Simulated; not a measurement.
# NbC (Niobocarbide, Fm-3m): optical mode 1 T1u, doublet against strain, fitted and tested on a withheld row

System: NbC (Niobocarbide, Fm-3m), 1 C and 1 Nb in the cell. From the study “NbC (Niobocarbide, Fm-3m) under biaxial strain in the (111) plane”.

Method: DFT PBEsol, scalar-relativistic, plane waves, PAW; PAW set soft_1. Settings shared by all rows: cutoff 420 eV, 16×16×16 k-mesh. These are harmonic frequencies at zero temperature: anharmonic shifts, linewidths and thermal expansion are left out. The runs are without spin polarisation, although the cell has an odd electron count. The PAW files were made for PBE; the program adapts parts of them to the functional of the run, but their partial waves stay those of PBE, an approximation that was not tested in this session. Only the zone centre was solved, so an instability at another wavevector cannot show here.

Optical modes are counted from below at rest and tracked from member to member by their patterns, and modes that stay within 0.3 cm⁻¹ of each other stand once; labels, where given, are those at rest; the edges not held and the atoms are relaxed in each cell; all runs use 16×16×16 k points and Methfessel-Paxton smearing of 0.2 eV.

The table, with one value held back:

```
strain (%)  optical mode 1 T1u, doublet (cm⁻¹)
        -4                               594.6
        -3                                   ?
        -2                               572.2
        -1                               559.1
         0                               545.1
         1                               530.2
         2                               514.1
         3                               497.0
         4                               479.4
```

**Question.** Choose a law, fit it, and give the withheld optical mode 1 T1u, doublet (strain = -3 %).

**Law.** A mode that keeps its pattern shifts smoothly with strain, linearly at first; a cubic holds the slope and its change. In symbols, ω = c0 + c1 x + c2 x² + c3 x³, x in %, with optical mode 1 T1u, doublet in cm⁻¹.

**Fit.** Least squares on 8 rows gives c0 = 545.145, c1 = -14.56, c2 = -0.5105 and c3 = 0.009596.

```
strain (%)  computed     fit  computed − fit
        -4     594.6  594.60            0.00
        -2     572.2  572.15            0.05
        -1     559.1  559.18           -0.08
         0     545.1  545.14           -0.04
         1     530.2  530.08            0.12
         2     514.1  514.06            0.04
         3     497.0  497.13           -0.13
         4     479.4  479.35            0.05
```

At zero strain the mode shifts by -14.6 cm⁻¹, or -2.67 %, for each percent of strain.

**Prediction.** At strain = -3 % the law predicts 583.97 cm⁻¹. The computed value is 584.2 cm⁻¹, 0.23 above the prediction (under 0.1 % of it). The row lies between fitted rows, so this is an interpolation. The miss is 3 times the rms residual of the fit, 0.08.

Measured cost of this study's runs, whether or not they are used above (PBEsol, NbC, 2 atoms, k-mesh 16×16×16, cutoff 420 eV), all on 4 threads of Arm Neoverse V2, shared host:

| run | runs | wall time |
| --- | --- | --- |
| cell relaxation | 10 | 2.4 to 14 s each |
| DFPT phonons | 9 | 7.5 to 23 s each |

[Logs are printed without paths, hosts, clocks, repeated set-up lines and the standing remarks that a program may print on its own settings, such as how far it seeks lower states.]

[Hosts, paths, dates, database ids (printed as entryN), source tags and the programs' standing remarks are cut or masked in the printed files.]
